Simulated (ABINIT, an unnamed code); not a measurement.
# PbI2 (P-3m1): changed settings of a GW run in ABINIT

A base run on PbI2 (P-3m1), then changed inputs.

Method: PBE and many-body steps on it, plane waves, in ABINIT 10.8.3.

## 1. Starting point

It takes space group P-3m1 (No. 164, trigonal). Conventional cell: a = 4.555 Å, b = 4.555 Å, c = 6.977 Å, α = 90.00°, β = 90.00°, γ = 120.00°. Nearest to Pb lie 6 I at 3.21 Å. Nearest to I lie 3 Pb at 3.21 Å. Farther neighbours and most contacts between anions are not listed.

The cell and positions come from the Crystallography Open Database and are kept as given unless a step says otherwise. Spin-orbit coupling is left out unless a step names it.

## 2. Screening, 3×3×2 mesh, 291 bands, screening to 176.9 eV

This step: ABINIT 10.8.3; RPA screening on PBE, plane waves, norm-conserving pseudopotentials.

The RPA dielectric matrix is built and inverted for each q.

The input, run.abi:

```
acell 3*1.0 Angstrom
rprim 
  4.554999999978 0.000000000005 0.000000000000
  -2.277499999993 3.944745714217 0.000000000000
  0.000000000000 0.000000000000 6.977000000000
ntypat 2
znucl 82 53
natom 3
typat 1 2 2
xred 
  0.000000000000 0.000000000000 0.000000000000
  0.333333333333 0.666666666667 0.265000000000
  0.666666666667 0.333333333333 0.735000000000
pp_dirpath "pseudos"
pseudos "Pb.upf, I.upf"
ecut 34
ngkpt 3 3 2
nshiftk 1
shiftk 0 0 0
kptopt 1
chksymbreak 0
istwfk *1
occopt 1
irdwfk 1
optdriver 3
nband 291
ecuteps 6.5
inclvkb 2
awtr 1
symchi 1
indata_prefix "in"
outdata_prefix "out"
tmpdata_prefix "tmp"
```

Command:

```
OMP_NUM_THREADS=1 mpirun -n 16 abinit run.abi > log
```

The log of the run:

```text
.Version 10.8.3 of ABINIT. v10.8.2 released Aug 2026.

 Symmetries : space group P-3 m 1 (#164); Bravais hP (primitive hexag.)
[... echo of the input left out ...]
== DATASET  1 ==================================================================
-   mpi_nproc: 16, omp_nthreads: 1 (-1 if OMP is not activated)

--- !DatasetInfo
iteration_state: {dtset: 1, }
dimensions: {natom: 3, nkpt: 6, mband: 291, nsppol: 1, nspinor: 1, nspden: 1, mpw: 8051, }
cutoff_energies: {ecut:  34.0, pawecutdg:  -1.0, }
electrons: {nelect:   7.20000000E+01, charge:   0.00000000E+00, occopt:   1.00000000E+00, tsmear:   1.00000000E-02, }

 SCREENING: Calculation of the susceptibility and dielectric matrices

 Based on a program developped by R.W. Godby, V. Olevano, G. Onida, and L. Reining.
 Incorporated in ABINIT by V. Olevano, G.-M. Rignanese, and M. Torrent.
.Using double precision arithmetic ; gwpc =  8

[... cell and pseudopotentials left out ...]
--------------------------------------------------------------------------------

 ==== K-mesh for the wavefunctions ====
 Number of points in the irreducible wedge :     6
[... list of points left out ...]
 Together with 12 symmetry operations and time-reversal symmetry
 yields    18 points in the full Brillouin Zone.

 ==== Q-mesh for the screening function ====
 Number of points in the irreducible wedge :     6
[... list of points left out ...]
 Together with 12 symmetry operations and time-reversal symmetry
 yields    18 points in the full Brillouin Zone.

 setmesh: FFT mesh size selected  =    30x   30x   50
          total number of points  =        45000

 vcoul_init : cutoff-mode = AUXILIARY_FUNCTION
 q-points for optical limit:   1
     1)      0.000010    0.000020    0.000030

- screening: taking advantage of time-reversal symmetry
- Maximum band index for partially occupied states nbvw = 36
- Remaining bands to be divided among processors   nbcw = 255
- Number of bands treated by each node ~15

 Number of electrons calculated from density =   72.0000; Expected =   72.0000
 average of density, n =  0.085106
 r_s =    1.4103
 omega_plasma =   28.1407 [eV]

 calculating chi0 at frequencies [eV] :
  1    0.000000E+00    0.000000E+00
  2    0.000000E+00    2.814074E+01

--------------------------------------------------------------------------------
  q-point number  1        q = ( 0.000000, 0.000000, 0.000000) [r.l.u.]
--------------------------------------------------------------------------------
[... chi0 elements left out ...]
 For q-point:  0.000010 0.000020 0.000030
  dielectric constant =   6.0888
  dielectric constant without local fields =   7.5594

  Average fulfillment of the sum rule on Im[epsilon] for q-point    1 :     72.84  [%]
[... wings left out ...]
  q-point number  2        q = ( 0.333333, 0.000000, 0.000000) [r.l.u.]
--------------------------------------------------------------------------------
[... chi0 elements left out ...]
  Average fulfillment of the sum rule on Im[epsilon] for q-point    2 :     76.55  [%]

 [... 4 further q-points ...]
```

The job ended after 95 s (16 MPI ranks of Arm Neoverse V2, shared host; peak memory 6 GiB; 25 min of CPU time).

This step gave:

* ε∞ with local fields, on this mesh, along the program's q direction: 6.089
* the same without local fields: 7.559
* plasma frequency: 28.14 eV
* plane waves in the screening matrix: 651

Local fields lower ε∞ by 19 %. On a Γ-centred mesh this coarse the value itself is usually too large, while a short band sum pulls it down.

## 3. Base

The self-energy is evaluated for the states that the input lists, and the levels follow from it, in one-shot runs by the linearised quasiparticle equation.

This step: G0W0 on PBE, plane waves, norm-conserving pseudopotentials.

run.abi, as its differences from that of step 2:

```diff
@@ -24,8 +24,17 @@
 irdwfk 1
-optdriver 3
+optdriver 4
 nband 291
+gwcalctyp 0
+ecutsigx 34
+symsigma 1
+nkptgw 2
+kptgw 
+  0.0000000000 0.0000000000 0.5000000000
+  0.0000000000 0.0000000000 0.0000000000
+bdgw 
+  34 39
+  34 39
 ecuteps 6.5
-inclvkb 2
-awtr 1
-symchi 1
+irdscr 1
+ppmodel 1
 indata_prefix "in"
```

The log of the run:

```text
.Version 10.8.3 of ABINIT. v10.8.2 released Aug 2026.

 Symmetries : space group P-3 m 1 (#164); Bravais hP (primitive hexag.)
[... echo of the input left out ...]
== DATASET  1 ==================================================================
-   mpi_nproc: 16, omp_nthreads: 1 (-1 if OMP is not activated)

--- !DatasetInfo
iteration_state: {dtset: 1, }
dimensions: {natom: 3, nkpt: 6, mband: 291, nsppol: 1, nspinor: 1, nspden: 1, mpw: 8051, }
cutoff_energies: {ecut:  34.0, pawecutdg:  -1.0, }
electrons: {nelect:   7.20000000E+01, charge:   0.00000000E+00, occopt:   1.00000000E+00, tsmear:   1.00000000E-02, }

 SIGMA: Calculation of the GW corrections

 Based on a program developped by R.W. Godby, V. Olevano, G. Onida, and L. Reining.
 Incorporated in ABINIT by V. Olevano, G.-M. Rignanese, and M. Torrent.
.Using double precision arithmetic ; gwpc =  8

[... cell and pseudopotentials left out ...]
--------------------------------------------------------------------------------

 ==== K-mesh for the wavefunctions ====
 Number of points in the irreducible wedge :     6
[... list of points left out ...]
 Together with 12 symmetry operations and time-reversal symmetry
 yields    18 points in the full Brillouin Zone.

 ==== Q-mesh for screening function ====
 Number of points in the irreducible wedge :     6
[... list of points left out ...]
 Together with 12 symmetry operations and time-reversal symmetry
 yields    18 points in the full Brillouin Zone.

 vcoul_init : cutoff-mode = AUXILIARY_FUNCTION
 q-points for optical limit:   1
     1)      0.000010    0.000020    0.000030
 setmesh: FFT mesh size selected  =    40x   40x   72
          total number of points  =       115200

 Number of electrons calculated from density =   72.0000; Expected =   72.0000
 average of density, n =  0.085106
 r_s =    1.4103
 omega_plasma =   28.1407 [eV]

 === KS Band Gaps ===
  >>>> For spin  1
   Minimum direct gap =   2.2338 [eV], located at k-point      :   0.0000  0.0000  0.5000
   Fundamental gap    =   2.2338 [eV], Top of valence bands at :   0.0000  0.0000  0.5000
                                       Bottom of conduction at :   0.0000  0.0000  0.5000
 SIGMA fundamental parameters:
 PLASMON POLE MODEL  1
 number of plane-waves for SigmaX                 8051
 number of plane-waves for SigmaC and W            651
 number of plane-waves for wavefunctions          8051
 number of bands                                   291
 number of independent spin polarizations            1
 number of spinorial components                      1
 number of k-points in IBZ                           6
 number of q-points in IBZ                           6
 number of symmetry operations                      12
 number of k-points in BZ                           18
 number of q-points in BZ                           18
 number of frequencies for dSigma/dE                 9
 frequency step for dSigma/dE [eV]                0.25
 number of omega for Sigma on real axis              0
 max omega for Sigma on real axis  [eV]           0.00
 zcut for avoiding poles [eV]                     0.10

 EPSILON^-1 parameters (SCR file):
 dimension of the eps^-1 matrix on file            651
 dimension of the eps^-1 matrix used               651
 number of plane-waves for wavefunctions          8051
 number of bands                                   291
 number of q-points in IBZ                           6
 number of frequencies                               2
 number of real frequencies                          1
 number of imag frequencies                          1

 matrix elements of self-energy operator (all in [eV])

 Perturbative Calculation

--- !SelfEnergy_ee
iteration_state: {dtset: 1, }
kpoint     : [   0.000,    0.000,    0.500, ]
spin       : 1
KS_gap     :    2.234
QP_gap     :    3.097
Delta_QP_KS:    0.863
data: !SigmaeeData |
     Band     E0 <VxcDFT>   SigX SigC(E0)      Z dSigC/dE  Sig(E)    E-E0       E
       34   3.214 -13.619 -16.284   1.677   0.797  -0.255 -14.407  -0.788   2.426
       35   3.214 -13.619 -16.284   1.677   0.797  -0.255 -14.407  -0.788   2.426
       36   3.966 -13.941 -15.803   1.098   0.803  -0.245 -14.554  -0.614   3.352
       37   6.200  -9.978  -6.277  -3.398   0.824  -0.214  -9.729   0.249   6.449
       38   7.163 -10.948  -7.106  -3.396   0.818  -0.222 -10.583   0.365   7.528
       39   7.163 -10.948  -7.106  -3.396   0.818  -0.222 -10.583   0.365   7.528

--- !SelfEnergy_ee
iteration_state: {dtset: 1, }
kpoint     : [   0.000,    0.000,    0.000, ]
spin       : 1
KS_gap     :    3.192
QP_gap     :    4.189
Delta_QP_KS:    0.997
data: !SigmaeeData |
     Band     E0 <VxcDFT>   SigX SigC(E0)      Z dSigC/dE  Sig(E)    E-E0       E
[...]
37   6.445 -10.167  -6.467  -3.372   0.821  -0.217  -9.897   0.270   6.715
       38   7.346 -11.220  -7.300  -3.443   0.816  -0.225 -10.830   0.390   7.736
       39   7.346 -11.220  -7.300  -3.443   0.816  -0.225 -10.830   0.390   7.736

== END DATASET(S) ==============================================================
================================================================================

 -outvars: echo values of variables after computation  --------
           etotal      0.0000000000E+00
            nband         291
             nkpt           6
          spgroup         164
 [... the other variables as echoed above ...]

 Calculation completed.
```

Elapsed: 26 s, on 16 MPI ranks; peak memory 5.5 GiB; 7 min of CPU time.

Numbers from this step:

- G0W0 gap on the points computed: 3.097 eV
- starting gap on the mesh: 2.234 eV
- k of the valence top: 0, 0, 0.5
- k of the conduction bottom: 0, 0, 0.5
- Z at the valence top: 0.803
- Z at the conduction bottom: 0.824
- least direct G0W0 gap on the computed points: 3.097 eV

The gap on the mesh goes from 2.23 eV to 3.10 eV, a correction of +0.86 eV.

## 4. Scissors in G

run.abi, as its differences from that of step 3:

```diff
@@ -39,2 +39,3 @@
 ppmodel 1
+mbpt_sciss 1.0 eV
 indata_prefix "in"
```

The log of the run:

```text
.Version 10.8.3 of ABINIT. v10.8.2 released Aug 2026.

 Symmetries : space group P-3 m 1 (#164); Bravais hP (primitive hexag.)
[... echo of the input left out ...]
== DATASET  1 ==================================================================
-   mpi_nproc: 16, omp_nthreads: 1 (-1 if OMP is not activated)

--- !DatasetInfo
iteration_state: {dtset: 1, }
dimensions: {natom: 3, nkpt: 6, mband: 291, nsppol: 1, nspinor: 1, nspden: 1, mpw: 8051, }
cutoff_energies: {ecut:  34.0, pawecutdg:  -1.0, }
electrons: {nelect:   7.20000000E+01, charge:   0.00000000E+00, occopt:   1.00000000E+00, tsmear:   1.00000000E-02, }

 SIGMA: Calculation of the GW corrections

 Based on a program developped by R.W. Godby, V. Olevano, G. Onida, and L. Reining.
 Incorporated in ABINIT by V. Olevano, G.-M. Rignanese, and M. Torrent.
.Using double precision arithmetic ; gwpc =  8

[... cell and pseudopotentials left out ...]
--------------------------------------------------------------------------------

 ==== K-mesh for the wavefunctions ====
 Number of points in the irreducible wedge :     6
[... list of points left out ...]
 Together with 12 symmetry operations and time-reversal symmetry
 yields    18 points in the full Brillouin Zone.

 ==== Q-mesh for screening function ====
 Number of points in the irreducible wedge :     6
[... list of points left out ...]
 Together with 12 symmetry operations and time-reversal symmetry
 yields    18 points in the full Brillouin Zone.

 vcoul_init : cutoff-mode = AUXILIARY_FUNCTION
 q-points for optical limit:   1
     1)      0.000010    0.000020    0.000030
 setmesh: FFT mesh size selected  =    40x   40x   72
          total number of points  =       115200

 Number of electrons calculated from density =   72.0000; Expected =   72.0000
[...]
max omega for Sigma on real axis  [eV]           0.00
 zcut for avoiding poles [eV]                     0.10
 scissor energy [eV]                              1.00

 EPSILON^-1 parameters (SCR file):
 dimension of the eps^-1 matrix on file            651
 dimension of the eps^-1 matrix used               651
 number of plane-waves for wavefunctions          8051
 number of bands                                   291
 number of q-points in IBZ                           6
 number of frequencies                               2
 number of real frequencies                          1
 number of imag frequencies                          1

 matrix elements of self-energy operator (all in [eV])

 Perturbative Calculation

--- !SelfEnergy_ee
iteration_state: {dtset: 1, }
kpoint     : [   0.000,    0.000,    0.500, ]
spin       : 1
KS_gap     :    2.234
QP_gap     :    3.194
Delta_QP_KS:    0.961
data: !SigmaeeData |
     Band     E0 <VxcDFT>   SigX SigC(E0)      Z dSigC/dE  Sig(E)    E-E0       E
       34   3.214 -13.619 -16.284   1.732   0.799  -0.252 -14.364  -0.745   2.468
       35   3.214 -13.619 -16.284   1.732   0.799  -0.252 -14.364  -0.745   2.468
       36   3.966 -13.941 -15.803   1.163   0.806  -0.241 -14.504  -0.563   3.403
[...]
--- !SelfEnergy_ee
iteration_state: {dtset: 1, }
kpoint     : [   0.000,    0.000,    0.000, ]
spin       : 1
KS_gap     :    3.192
QP_gap     :    4.294
Delta_QP_KS:    1.102
data: !SigmaeeData |
     Band     E0 <VxcDFT>   SigX SigC(E0)      Z dSigC/dE  Sig(E)    E-E0       E
[...]
38   7.346 -11.220  -7.300  -3.480   0.818  -0.222 -10.678   0.542   7.888
       39   7.346 -11.220  -7.300  -3.480   0.818  -0.222 -10.678   0.542   7.888

== END DATASET(S) ==============================================================
================================================================================

 -outvars: echo values of variables after computation  --------
           etotal      0.0000000000E+00
            nband         291
             nkpt           6
          spgroup         164
 [... the other variables as echoed above ...]

 Calculation completed.
```

Run time: 26 s. Hardware: 16 MPI ranks; peak memory 5.5 GiB.

This step gave:

| Property | Result |
| --- | --- |
| G0W0 gap on the points computed | 3.194 eV |
| starting gap on the mesh | 2.234 eV |
| k of the valence top | 0, 0, 0.5 |
| k of the conduction bottom | 0, 0, 0.5 |
| Z at the valence top | 0.806 |
| Z at the conduction bottom | 0.825 |
| least direct G0W0 gap on the computed points | 3.194 eV |

## 5. Point off the mesh

run.abi, as its differences from that of step 4:

```diff
@@ -29,9 +29,7 @@
 symsigma 1
-nkptgw 2
+nkptgw 1
 kptgw 
-  0.0000000000 0.0000000000 0.5000000000
-  0.0000000000 0.0000000000 0.0000000000
+  0.137 0.291 0
 bdgw 
-  34 39
-  34 39
+  36 37
 ecuteps 6.5
@@ -39,3 +37,2 @@
 ppmodel 1
-mbpt_sciss 1.0 eV
 indata_prefix "in"
```

The log of the run:

```text
.Version 10.8.3 of ABINIT. v10.8.2 released Aug 2026.

 Symmetries : space group P-3 m 1 (#164); Bravais hP (primitive hexag.)
================================================================================
 Values of the parameters that define the memory need of the present run
     intxc =       0    ionmov =       0      iscf =       7    lmnmax =       8
     lnmax =       8     mgfft =      72  mpssoang =       4    mqgrid =    3461
     natom =       3  nloc_mem =       1    nspden =       1   nspinor =       1
    nsppol =       1      nsym =      12    n1xccc =    2501    ntypat =       2
    occopt =       1   xclevel =       2
-    mband =         291        mffmem =           1         mkmem =           1
       mpw =        8051          nfft =      165888          nkpt =           6
================================================================================
  Rough estimation (10% accuracy) of disk space for files :
================================================================================

--------------------------------------------------------------------------------
------------- Echo of variables that govern the present computation ------------
--------------------------------------------------------------------------------
 -outvars: echo values of preprocessed input variables --------
            acell      1.8897261259E+00  1.8897261259E+00  1.8897261259E+00 Bohr

             bdgw          36      37
      chksymbreak           0
             ecut      3.40000000E+01 Hartree
          ecuteps      6.50000000E+00 Hartree
         ecutsigx      3.40000000E+01 Hartree
          ecutwfn      3.40000000E+01 Hartree
-          fftalg         312
           irdscr           1
           irdwfk           1

              ixc     -101130
[...]
- 82.00000  22.00000  220131                  znucl, zion, pspdat
12 -101130 3 -1 1692                          pspcod,pspxc,lmax,lloc,mmax
     nproj     2     2     2     1
  pspatm : epsatm=   27.21822286
         --- l  ekb(1:nproj) -->
[...]
3    9.337611
 pspatm: atomic psp has been read  and splines computed

- I Generated using ONCVPSP code by D. R. Hamann
- 53.00000  25.00000  220131                  znucl, zion, pspdat
12 -101130 3 -1 1188                          pspcod,pspxc,lmax,lloc,mmax
     nproj     2     2     2     2
  pspatm : epsatm=   25.72445091
         --- l  ekb(1:nproj) -->
[...]
2   -2.777111   -0.780526
             3  -10.395300   -4.614706
 pspatm: atomic psp has been read  and splines computed

   5.66403298E+03                                ecore*ucvol(ha*bohr**3)
--------------------------------------------------------------------------------

 ==== K-mesh for the wavefunctions ====
 Number of points in the irreducible wedge :     6
 Reduced coordinates and weights :

     1)     0.00000000E+00  0.00000000E+00  0.00000000E+00       0.05556
     2)     3.33333333E-01  0.00000000E+00  0.00000000E+00       0.33333
     3)     3.33333333E-01  3.33333333E-01  0.00000000E+00       0.11111
     4)     0.00000000E+00  0.00000000E+00  5.00000000E-01       0.05556
     5)     3.33333333E-01  0.00000000E+00  5.00000000E-01       0.33333
     6)     3.33333333E-01  3.33333333E-01  5.00000000E-01       0.11111

 Together with 12 symmetry operations and time-reversal symmetry
 yields    18 points in the full Brillouin Zone.

--- !ERROR
message: |
    k-point [ 1.3700E-01,  2.9100E-01,  0.0000E+00]  not in the list of k points treated in the preparatory SCF run.
     Change kptgw, or shiftk of previous run.

--- !ERROR
message: |
    k-point [ 1.3700E-01,  2.9100E-01,  0.0000E+00]  not in the list of k points treated in the preparatory SCF run.
     Change kptgw, or shiftk of previous run.

--- from the log ---
k-point [ 1.3700E-01,  2.9100E-01,  0.0000E+00]  not in the list of k points treated in the preparatory SCF run.
     Change kptgw, or shiftk of previous run.
```

Run time: 2.4 s. Hardware: 16 MPI ranks; peak memory 0.06 GiB.

The run stopped with an error after 2.4 s.

The program's words: k-point [ 1.3700E-01,  2.9100E-01,  0.0000E+00]  not in the list of k points treated in the preparatory SCF run. Change kptgw, or shiftk of previous run.

The fault put into this input: point off the mesh.

## 6. Side by side

Times are wall times on 16 MPI ranks of Arm Neoverse V2, shared host, good to a factor of about two. A run's time includes the screening step that it read.

```csv
run,mesh,bands,screening cutoff (eV),DFT gap (eV),gap on the mesh (eV),direct (eV),ε∞ used,time
base,3×3×2,291,176.9,2.234,3.097,3.097,6.09,2 min
scissors in G,3×3×2,291,176.9,2.234,3.194,3.194,6.09,2 min
```

## 7. Outcome

| Quantity | Value |
| --- | --- |
| base | 3.097 eV |
| scissors in G | 3.194 eV |
| known limits | not at the basis limit; no spin-orbit coupling; coarse k mesh |

In words: Scissors in G: +0.097 eV against base (keys changed: mbpt_sciss). Bands and cutoff are finite, so the gap is not at the basis limit. The miss can reach some tenths of an eV and take either sign; the mesh is an error of its own. In the G0W0 runs levels were corrected at 2 k points alone, so a gap called «on the mesh» is the least over those, and an edge elsewhere would be missed. The 3×3×2 mesh is coarse for this cell, which bears on the long-range parts of exchange and screening. Where an edge is built on 6p states of lead, bismuth or thallium, scalar-relativistic gaps usually stand too wide, by a few tenths to over one eV. The many-body steps are scalar-relativistic: spin-orbit coupling is not in them.

[Paths, hosts, dates, memory and timing lines, banners, echoed tables and standing remarks are left out of the program output.]

[Logs are printed without paths, hosts, clocks, repeated set-up lines and the standing remarks that a program may print on its own settings, such as how far it seeks lower states.]

[Runs of the session that timed out or met a known fault of the program may be left out.]

[Hosts, paths, dates, database ids (printed as entryN), source tags and the programs' standing remarks are cut or masked in the printed files.]

[G0W0 gaps are taken among the corrected bands and points alone; a level outside them can change the order at an edge.]

[Where the unnamed code stands beside ABINIT at settings called matched, ABINIT's density can come from a denser mesh and the files from another edition; pairs whose starting gaps differed by over 0.03 eV were left out, so agreement reads better than it is.]
